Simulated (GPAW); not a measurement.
# Calculated records

### BN (P6_3/mmc): one start, several treatments of the self-energy

Symmetry: P6_3/mmc, No. 194, hexagonal system. Conventional cell: a = 2.498 Å, b = 2.498 Å, c = 6.636 Å, α = 90.00°, β = 90.00°, γ = 120.00°. B has 3 N at 1.44 Å nearest. Nearest to N lie 3 B at 1.44 Å. Farther neighbours and most contacts between anions are not listed.

* method: DFT, PBE, plane waves, PAW (and 1 further level or step)
* program: GPAW 26.7.0
* settings of one run: cutoff 600 eV, GPAW PAW setups 1.2.1 data release, 6×6×4 k-mesh, nbands 159
* cost: 3 runs, 9.5 min in all on 4 MPI ranks of Arm Neoverse V1, shared host (the runs of this entry)
* notes: The database entry behind the starting cell differs from later determinations by our own check (about 0.3 % short, minor phase). The cell and positions come from the Crystallography Open Database and are kept as given unless a step says otherwise. Bands and cutoff are finite, so the gap is not at the basis limit. The miss can reach some tenths of an eV and take either sign; the mesh is an error of its own. The 6×6×4 mesh is coarse for this cell, which bears on the long-range parts of exchange and screening.
* G0W0, Godby-Needs plasmon pole: 5.873 eV
* G0W0 with rALDA vertex: 5.909 eV
* known limits: not at the basis limit; coarse k mesh

G0W0 with rALDA vertex: +0.036 eV against G0W0, Godby-Needs plasmon pole, at other bands or cutoff, so not like for like. With the rALDA kernel as a vertex the gap is 5.66 eV (in the polarisability), 6.21 eV (in the self-energy) and 6.03 eV (in both), against 5.87 eV without.

[Runs of the session that timed out or met a known fault of the program may be left out.]

[Hosts, paths, dates, database ids (printed as entryN), source tags and the programs' standing remarks are cut or masked in the printed files.]
